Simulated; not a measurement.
# EuS (Fm-3m): thermal expansion under pressure, part 2 of 3

How does compression alter the response of EuS to heat?

DFT PBE, scalar-relativistic, plane waves, PAW.

So far. Step 2 (A first coarse run): The start is under -2.6 GPa at this level and looks like a metal on this mesh.

The database entry behind the starting cell differs from later determinations by our own check (0.1 to 0.3 % short, probably kX units), so it need not match the best structure at ambient conditions.

## 4. Tight relaxation

The thresholds are tightened for a last relaxation ahead of the phonons, and where mesh or smearing change with them the cell follows.

File input.yaml:

```yaml
crystal:
  lattice:
    - [0.0, 2.9252165573, 2.9252165573]
    - [2.9252165573, 0.0, 2.9252165573]
    - [2.9252165573, 2.9252165573, 0.0]
  atoms:
    - { symbol: Eu, position: [0.0, 0.0, 0.0], spin: 7.39 }
    - { symbol: S, position: [0.5, 0.5, 0.5] }
kpoints:
  mp_grid: { grid: [12, 12, 12] }
hamiltonian:
  xc: pbe
scf:
  occupations: { method: gaussian, width: 0.15 }
  lower_state_search: "off"
output:
  forces: true
  stress: true
  eigenvalues: true
  populations: true
magnetization:
  spin_polarized: true
relax:
  adjacent_minimum: "off"
  f_tol: 0.001
  max_steps: 60
  cell: { stress_tol: 0.01 }
```

Run with:

```console
$ dft run input.yaml --threads 8 --pin off --max-ram 16384MiB --backend cpu --events-out ev --progress --plain --runs-dir out
```

Numbers of over 12 decimals in the logs are rounded to 6 here.

The program printed:

```text
[...]
Crystal: 2 atoms, lattice volume = 50.062 Å³
Basis set: ecut = 420 eV, 941 PW (Γ), exchange–correlation on 60×60×60 points (8 copies of the dense FFT grid, shifted against one another)
Bands: 20, of which v1, the nominal top of the filled ones, is band 12 counted from 1 (11 counted from 0)
Symmetry: 48 space group operations
[...]
cell:  # Å, volume = 50.0276 Å³
    - [0, 2.924556, 2.924556]
    - [2.924556, 0, 2.924556]
    - [2.924556, 2.924556, 0]
  atoms:
    - { symbol: Eu, position: [0, 0, 0] }
    - { symbol: S, position: [0.5, 0.5, 0.5] }
--- Löwdin populations: 2 sites ---
  site symbol       q [e]    m [muB]
     0     Eu     16.7764     7.0442
     1      S      6.1895    -0.0983
  spilling = 0.001486 (of n_electrons = 23.000000)
[key lines of the parts left out:]
SCF converged after 6 iterations
Magnetization: 6.9606 μB (14.9803 up, 8.0197 down)
Free energy (F): -9672.916878 eV
Fermi energy:    11.009165 eV
P = ⅓ Tr σ = -0.0002 GPa (-0.002 kbar)
```

Elapsed: 5.9 s, on 8 threads of Arm Neoverse V1, shared host; peak memory 0.49 GiB.

Little changed from the start: no atom moved by 0.005 Å and no cell edge by 0.1 %.

Numbers from this step:

* magnetization: 6.961 μB
* absolute magnetization: 7.091 μB
* site moments: 6.718, -0.05837 μB
* pressure: -1.79e-4 GPa
* volume per atom: 25.01 Å³/atom

The residual pressure is -1.8e-4 GPa, small enough for phonons.

## 5. A faulty attempt

This input was changed on purpose, to see how the program answers.

File input.yaml:

```yaml
crystal:
  lattice:
    - [0.0, 2.9245556309, 2.9245556309]
    - [2.9245556309, 0.0, 2.9245556309]
    - [2.9245556309, 2.9245556309, 0.0]
  atoms:
    - { symbol: Eu, position: [0.0, 0.0, 0.0], spin: 7.39 }
    - { symbol: S, position: [0.5, 0.5, 0.5] }
kpoints:
  mp_grid: { grid: [12, 12, 12] }
hamiltonian:
  xc: pbe
scf:
  occupations: { method: gaussian, width: 0.15 }
  lower_state_search: "off"
  max_iter: 60
output:
  eigenvalues: true
  populations: true
magnetization:
  spin_polarized: true
phonons:
  supercell: [2, 2, 2]
  qmesh: [4, 4, 4]
  thermal_expansion: {}
```

The program printed:

```text
Error: invalid value for `phonons.qmesh`: set beside supercell — each asks for the run's force constants: supercell solves them in one diagonal repeat, and qmesh at the wavevectors of a mesh, each in its own smallest supercell; remove one of the two (the mesh that the density of states and the thermodynamic sums are integrated on is interpolated_qmesh)
```

It took 0.03 s on 8 threads; peak memory 0.032 GiB.

The program refused the input before any cycle.

The program's message: “Error: invalid value for `phonons.qmesh`: set beside supercell — each asks for the run's force constants: supercell solves them in one diagonal repeat, and qmesh at the wavevectors of a mesh, each in …”

The fault put into the input: a supercell and a q mesh together.

## 6. Relaxation under pressure, pressure 2 GPa

The study at pressure needs a start near its own equilibrium, so the cell is first relaxed to that pressure.

input.yaml, the sections that differ from step 5:

```yaml
scf:
  occupations: { method: gaussian, width: 0.15 }
  lower_state_search: "off"
output:
  forces: true
  stress: true
  eigenvalues: true
  populations: true
relax:
  adjacent_minimum: "off"
  f_tol: 0.001
  max_steps: 60
  cell: { stress_tol: 0.05, p_target: 2.0 }
# crystal, kpoints, hamiltonian, magnetization: as in step 5
# phonons: removed
```

The program printed:

```text
[...]
Crystal: 2 atoms, lattice volume = 50.028 Å³
Basis set: ecut = 420 eV, 941 PW (Γ), exchange–correlation on 60×60×60 points (8 copies of the dense FFT grid, shifted against one another)
Bands: 20, of which v1, the nominal top of the filled ones, is band 12 counted from 1 (11 counted from 0)
Symmetry: 48 space group operations
[...]
cell:  # Å, volume = 48.2618 Å³
    - [0, 2.889734, 2.889734]
    - [2.889734, 0, 2.889734]
    - [2.889734, 2.889734, 0]
  atoms:
    - { symbol: Eu, position: [0, 0, 0] }
    - { symbol: S, position: [0.500000, 0.500000, 0.500000] }
--- Löwdin populations: 2 sites ---
  site symbol       q [e]    m [muB]
     0     Eu     16.8213     7.0264
     1      S      6.1446    -0.1003
  spilling = 0.001484 (of n_electrons = 23.000000)
[key lines of the parts left out:]
SCF converged after 7 iterations
Magnetization: 6.9412 μB (14.9706 up, 8.0294 down)
Free energy (F): -9672.906227 eV
Fermi energy:    11.458085 eV
P = ⅓ Tr σ = 1.9935 GPa (19.935 kbar)
```

Wall time 7.7 s (8 threads); peak memory 0.49 GiB; 52 s of CPU time.

Relaxation path:

| step | energy less that of the first step (eV) | largest force component (eV/Å) | pressure (GPa) | volume (Å³) |
| --- | --- | --- | --- | --- |
| 1 | 0.0000 | 0.0000 | 0.00 | 50.03 |
| 2 | 0.0240 | 0.0000 | 3.16 | 47.37 |
| 3 | 0.0094 | 0.0000 | 1.94 | 48.31 |
| 4 | 0.0100 | 0.0000 | 2.00 | 48.26 |
| 5* | 0.0107 | 0.0000 | 1.99 | 48.26 |

Relaxation steps marked * repeat the geometry before them on a plane-wave basis chosen anew for their cell, so energy and pressure can jump there.

The run keeps the 48 symmetry operations that it works with, so distortions that break them were not tested.

```csv
"conventional cell, symmetrised",before,after,change
a (Å),5.849,5.779,-1.2 %
b (Å),5.849,5.779,-1.2 %
c (Å),5.849,5.779,-1.2 %
volume (Å³/atom),25.01,24.13,-3.5 %
```

The relaxed structure:

```cif
data_structure
_symmetry_space_group_name_H-M 'P 1'
_symmetry_Int_Tables_number 1
_cell_length_a 4.0867
_cell_length_b 4.0867
_cell_length_c 4.0867
_cell_angle_alpha 60.000
_cell_angle_beta 60.000
_cell_angle_gamma 60.000
_cell_volume 48.26
loop_
_atom_site_label
_atom_site_type_symbol
_atom_site_fract_x
_atom_site_fract_y
_atom_site_fract_z
_atom_site_occupancy
Eu1 Eu 0.00000 0.00000 0.00000 1
S2 S 0.50000 0.50000 0.50000 1
```

This step gave:

| Item | Value |
| --- | --- |
| magnetization | 6.941 μB |
| absolute magnetization | 7.072 μB |
| site moments | 6.689, -0.05794 μB |
| pressure | 1.994 GPa |
| volume per atom | 24.13 Å³/atom |

The cell shrank by 3.5 % in volume.

## 7. Phonons on strained cells

The study relaxes the crystal at several strains, solves the phonons on some of them and minimises the free energy at each temperature (static energy, vibrations, the electrons in a metal, and PV under a set pressure); the q-mesh sets how far the force constants reach.

input.yaml, the sections that differ from step 6:

```yaml
crystal:
  lattice:
    - [0.0, 2.8897339045, 2.8897339045]
    - [2.8897339045, 0.0, 2.8897339045]
    - [2.8897339045, 2.8897339045, 0.0]
  atoms:
    - { symbol: Eu, position: [0.0, 0.0, 0.0], spin: 7.36 }
    - { symbol: S, position: [0.5, 0.5, 0.5] }
output:
  eigenvalues: true
  populations: true
phonons:
  method: dfpt
  qmesh: [4, 4, 4]
  temperatures: { t_max: 800.0, t_step: 50 }
  thermal_expansion: { pressure: 2.0 }
# kpoints, hamiltonian, scf, magnetization: as in step 6
# relax: removed
```

The program printed:

```text
[...]
Crystal: 2 atoms, lattice volume = 48.262 Å³
Basis set: ecut = 487.2 eV, 1243 PW (Γ), exchange–correlation on 60×60×60 points (8 copies of the dense FFT grid, shifted against one another)
Bands: 20, of which v1, the nominal top of the filled ones, is band 12 counted from 1 (11 counted from 0)
Symmetry: 48 space group operations
[...]
k-points: 72 of 1728
[...]
Starting moments: Σ|m| = 7.36 μB on 1 of 2 sites
[...]
SCF iter   1: F=—  HF=-9670.786071 eV  |F-HF|=—  |Δ(HF+E_count)|=         —  Δρ=2.77e-1 (↑2.77e-1 ↓2.14e-1)  dr2=2.36e0  dr2_m=2.64e1  M=7.000 μB ∫|m|=7.258 μB  β_m=1.00  ethr=3.10e-3  ⟨swp⟩=5.2  Hψ=14217  notcnv=0
[...]
SCF iter  21: F=-9672.909649 eV  HF=-9672.909649 eV  |F-HF|=3.64e-12  |Δ(HF+E_count)|=  6.37e-11  Δρ=1.68e-7 (↑1.68e-7 ↓7.41e-8)  dr2=3.74e-12  dr2_m=6.02e-12  M=6.941 μB ∫|m|=7.072 μB  ethr=1.00e-12  ⟨swp⟩=11.6  Hψ=13934  notcnv=0
SCF 1 converged in 21 iterations: F = -9672.909649 eV  dr2 = 3.74e-12
[...]
relax step   1: F+E_penalty+E_count = -9672.90964887 eV  Δ(F+E_penalty+E_count) = +0.000e0 eV  max|allowed force component| = 6.081e-30 eV/Å  Δτ_max = 0.0000 Å  (21 SCF iters, accepted)
SCF converged after 21 iterations
Magnetization: 6.9414 μB (14.9707 up, 8.0293 down)
Absolute magnetization: 7.0717 μB (∫|ρ↑−ρ↓|, with the PAW one-centre terms)
[...]
Per-site moments (μB) at R_I (Å): [(6.689393, 1.192015), (-0.057916, 1.192015)]
Free energy (F): -9672.909649 eV
[...]
Internal energy: -9672.895603 eV  (E = F + TS)
E sigma→0 (E₀):  -9672.902626 eV
Entropy (-TS):   -0.014045 eV (-7.023 meV/atom)
Fermi energy:    11.457205 eV
[...]
--- Stress (GPa, compression-positive) ---
        2.005709       0.000000       0.000000
       -0.000000       2.005709      -0.000000
        0.000000      -0.000000       2.005709
  P = ⅓ Tr σ = 2.0057 GPa (20.057 kbar)
--- Band table (eV; the first three rows and the last of 144) ---
  k-point 0 ↑: bands = [... 8 lower, 10.9733, 11.1609, 11.1609, 11.1609, 11.5679, 11.5679, 11.5679, 12.4804, ... 4 higher]
  k-point 1 ↑: bands = [... 8 lower, 10.9672, 11.1422, 11.1422, 11.1613, 11.4255, 11.4635, 11.4635, 12.5845, ... 4 higher]
  k-point 2 ↑: bands = [... 8 lower, 10.9521, 11.1014, 11.1014, 11.1622, 11.2689, 11.3071, 11.3071, 12.7574, ... 4 higher]
  k-point 71 ↓: bands = [... 8 lower, 13.6842, 13.6842, 15.6440, 15.6570, 15.6570, 15.6634, 15.8311, 16.1422, ... 4 higher]
── thermal expansion: 3 new cells, 3 in all ──
thermal expansion: relaxation of cell 2
thermal expansion: relaxation of cell 3
── thermal expansion: 2 new cells, 5 in all ──
thermal expansion: relaxation of cell 4
thermal expansion: electrons of cell 4
thermal expansion: phonons of cell 4
thermal expansion: relaxation of cell 5
thermal expansion: electrons of cell 1
thermal expansion: electrons of cell 2
thermal expansion: electrons of cell 3
thermal expansion: electrons of cell 5
thermal expansion: phonons of cell 5
── thermal expansion: 5 new cells, 10 in all ──
thermal expansion: relaxation of cell 6
thermal expansion: relaxation of cell 7
thermal expansion: relaxation of cell 8
thermal expansion: relaxation of cell 9
thermal expansion: relaxation of cell 10
thermal expansion: electrons of cell 6
thermal expansion: electrons of cell 7
thermal expansion: electrons of cell 8
thermal expansion: electrons of cell 9
thermal expansion: electrons of cell 10
thermal expansion: phonons of cell 6
thermal expansion: phonons of cell 7
--- Relaxed structure (1 steps of the walk, 1 accepted, 0 SCFs on fresh bases) ---
  F+E_penalty+E_count = -9672.90964887 eV   max|allowed force component| = 6.081e-30 eV/Å
  atoms:
    - { symbol: Eu, position: [0.0, 0.0, 0.0] }
    - { symbol: S, position: [0.5, 0.5, 0.5] }
--- Thermal expansion: 10 cells in 3 rounds, 2 GPa ---
  no lower state was looked for at cell 4: scf.lower_state_search: off
  without vibrations: a 4.08761, b 4.08761, c 4.08761 Å, V 48.2941 Å³, B 59.50 GPa
  at 0 K: a 4.09472, b 4.09472, c 4.09472 Å, V 48.5466 Å³, B 58.76 GPa
  zero-point expansion: a +0.174, b +0.174, c +0.174, V +0.523 %
      T/K        a/Å        b/Å        c/Å       V/Å³ | expansion of a, b, c, V (1e-6/K)   | that of V in the mean from 25 °C | C_P, C_V (J/mol K of the cell) | B_T, B_S (GPa)
     0.00    4.09472    4.09472    4.09472    48.5466 |    0.00    0.00    0.00    0.00 |   28.78 |     0.000     0.000 |    58.76    58.76
   100.00    4.09641    4.09641    4.09641    48.6067 |    9.08    9.08    9.08   27.25 |   37.11 |    33.155    33.028 |    58.30    58.52
   200.00    4.10107    4.10107    4.10107    48.7728 |   12.82   12.82   12.82   38.45 |   40.35 |    45.276    44.779 |    57.31    57.95
   298.15    4.10650    4.10650    4.10650    48.9668 |   13.98   13.98   13.98   41.93 |       - |    49.018    48.148 |    56.30    57.31
   350.00    4.10952    4.10952    4.10952    49.0748 |   14.34   14.34   14.34   43.02 |   42.55 |    50.225    49.158 |    55.75    56.96
   450.00    4.11553    4.11553    4.11553    49.2904 |   14.86   14.86   14.86   44.57 |   43.52 |    52.083    50.632 |    54.71    56.28
   550.00    4.12173    4.12173    4.12173    49.5135 |   15.23   15.23   15.23   45.70 |   44.33 |    53.595    51.757 |    53.67    55.58
   650.00    4.12808    4.12808    4.12808    49.7425 |   15.52   15.52   15.52   46.56 |   45.03 |    54.843    52.620 |    52.65    54.87
   750.00    4.13454    4.13454    4.13454    49.9765 |   15.76   15.76   15.76   47.29 |   45.64 |    55.904    53.298 |    51.63    54.15
   800.00    4.13781    4.13781    4.13781    50.0953 |   15.88   15.88   15.88   47.63 |   45.92 |    56.391    53.592 |    51.12    53.79
  the static fit leaves 0.002 meV an atom of the energies and, of the stresses, 0.000 GPa of each cell's largest along a strain (root mean squares over the cells), whose Pulay part it has at -0.032 GPa
  vibrations' free energy: its fit passes through its cells
  the electrons' free energy at temperature is in it; its fit leaves 0.0009 meV an atom at the most
  free energies summed between the sampled wave vectors
  estimated error of the fitted expansion in any direction: up to 0.022e-6/K, at 800 K, with few degrees of freedom (an estimate, not a bound: it was exceeded on models of known expansion)
  by sums over the sampled wave vectors an expansion of the volume parts by up to 0.25e-6/K
  by a static energy of one degree less an expansion of the volume parts by up to 0.09e-6/K
  the FFT grids of the static calculations differ: 30 × 30 × 30, 32 × 32 × 32
--- Löwdin populations: 2 sites ---
  site symbol       q [e]    m [muB]
     0     Eu     16.8210     7.0264
     1      S      6.1447    -0.1002
  spilling = 0.001489 (of n_electrons = 23.000000)
```

It took 46 min on 8 threads; peak memory 7.7 GiB; 5.8 h of CPU time.

This step gave:

```
site moments                                     : 6.689, -0.05792 μB
pressure                                         : 2.006 GPa
volume expansion coefficient at 298 K            : 41.93 1e-6/K
C_P at 298 K                                     : 24.51 J/mol-atom/K
entropy at 298 K                                 : 36.11 J/mol-atom/K
isothermal bulk modulus at 298 K                 : 56.30 GPa
Grüneisen parameter at 298 K                     : 1.446
volume at 298 K                                  : 24.48 Å³/atom
principal linear expansion coefficients at 298 K : 13.98, 13.98, 13.98 1e-6/K
```

Strained cells of the study; zero-point energy where phonons were solved; the pressures are stresses at a fixed cutoff and can carry an offset from the finite basis. Expansion cells, by row:

| cell | \|a\| (Å) | \|b\| (Å) | \|c\| (Å) | V (Å³/atom) | E - E_lowest (meV/atom) | pressure, compression positive (GPa) | gap (eV) | zero-point energy (meV/atom) |
| --- | --- | --- | --- | --- | --- | --- | --- | --- |
| 1 | 4.087 | 4.087 | 4.087 | 24.13 | 5.365 | 1.974 | - | - |
| 2 | 4.119 | 4.119 | 4.119 | 24.71 | 0.586 | 0.615 | - | - |
| 3 | 4.054 | 4.054 | 4.054 | 23.56 | 15.12 | 3.477 | - | - |
| 4 | 4.087 | 4.087 | 4.087 | 24.14 | 5.274 | 1.956 | - | 29.55 |
| 5 | 4.108 | 4.108 | 4.108 | 24.5 | 1.753 | 1.09 | - | 28.86 |
| 6 | 4.133 | 4.133 | 4.133 | 24.96 | 0 | 0.091 | - | 28.01 |
| 7 | 4.156 | 4.156 | 4.156 | 25.38 | 0.797 | -0.747 | - | 27.25 |
| 8 | 4.047 | 4.047 | 4.047 | 23.43 | 18.22 | 3.859 | - | - |
| 9 | 4.067 | 4.067 | 4.067 | 23.78 | 10.74 | 2.878 | - | - |
| 10 | 4.189 | 4.189 | 4.189 | 26 | 5.683 | -1.842 | - | - |

Quasi-harmonic; a, b, c are the run's own cell vectors. Expansion, by row:

```
T (K)  a (Å)  b (Å)  c (Å)  alpha (deg)  beta (deg)  gamma (deg)  cell volume (Å³/cell)  alpha_a (1e-6/K)  alpha_b (1e-6/K)  alpha_c (1e-6/K)  alpha_V (1e-6/K)  C_P (J/mol-atom/K)  C_V (J/mol-atom/K)  S (J/mol-atom/K)  B_T (GPa)  B_S (GPa)  Grueneisen  extrapolation  fit error (1e-6/K)
    0  4.095  4.095  4.095           60          60           60                  48.55                 0                 0                 0                 0                   0                   0                 0      58.76      58.76           -              0                   0
   50  4.095  4.095  4.095           60          60           60                  48.56              4.15              4.15              4.15             12.44               8.266               8.259              4.27      58.66      58.71       1.292              0                   0
  100  4.096  4.096  4.096           60          60           60                  48.61              9.08              9.08              9.08             27.25               16.58               16.51             12.84       58.3      58.52       1.408              0                   0
  150  4.099  4.099  4.099           60          60           60                  48.68             11.58             11.58             11.58             34.73               20.64               20.48             20.43      57.82      58.26       1.437              0                0.01
  200  4.101  4.101  4.101           60          60           60                  48.77             12.82             12.82             12.82             38.45               22.64               22.39             26.67      57.31      57.95       1.445              0                0.01
  250  4.104  4.104  4.104           60          60           60                  48.87             13.52             13.52             13.52             40.57               23.78               23.43             31.86       56.8      57.63       1.447              0                0.01
298.1  4.106  4.106  4.106           60          60           60                  48.97             13.98             13.98             13.98             41.93               24.51               24.07             36.11       56.3      57.31       1.446              0                0.01
  300  4.107  4.107  4.107           60          60           60                  48.97             13.99             13.99             13.99             41.98               24.53               24.09             36.26      56.28       57.3       1.446              0                0.01
  350   4.11   4.11   4.11           60          60           60                  49.07             14.34             14.34             14.34             43.02               25.11               24.58             40.09      55.75      56.96       1.442              0                0.01
  400  4.112  4.112  4.112           60          60           60                  49.18             14.62             14.62             14.62             43.86                25.6               24.97             43.47      55.23      56.62       1.436              0                0.01
  450  4.116  4.116  4.116           60          60           60                  49.29             14.86             14.86             14.86             44.57               26.04               25.32             46.52      54.71      56.28        1.43              0                0.01
  500  4.119  4.119  4.119           60          60           60                   49.4             15.06             15.06             15.06             45.18               26.44               25.62             49.28      54.19      55.93       1.422              0                0.01
  550  4.122  4.122  4.122           60          60           60                  49.51             15.23             15.23             15.23              45.7                26.8               25.88             51.82      53.67      55.58       1.413              0                0.01
  600  4.125  4.125  4.125           60          60           60                  49.63             15.39             15.39             15.39             46.16               27.12               26.11             54.16      53.16      55.23       1.404              0                0.01
  650  4.128  4.128  4.128           60          60           60                  49.74             15.52             15.52             15.52             46.56               27.42               26.31             56.35      52.65      54.87       1.396              0                0.01
  700  4.131  4.131  4.131           60          60           60                  49.86             15.65             15.65             15.65             46.94                27.7               26.49             58.39      52.14      54.51       1.387              0                0.01
  750  4.135  4.135  4.135           60          60           60                  49.98             15.76             15.76             15.76             47.29               27.95               26.65             60.31      51.63      54.15       1.379              0                0.02
  800  4.138  4.138  4.138           60          60           60                   50.1             15.88             15.88             15.88             47.63                28.2                26.8             62.12      51.12      53.79       1.371              0                0.02
```

[end of part 2 of 3]

[Logs are printed without paths, hosts, clocks, repeated set-up lines and the standing remarks that a program may print on its own settings, such as how far it seeks lower states.]

[Hosts, paths, dates, database ids (printed as entryN), source tags and the programs' standing remarks are cut or masked in the printed files.]

[A step with changed settings may run another functional than the one named; its input shows which.]
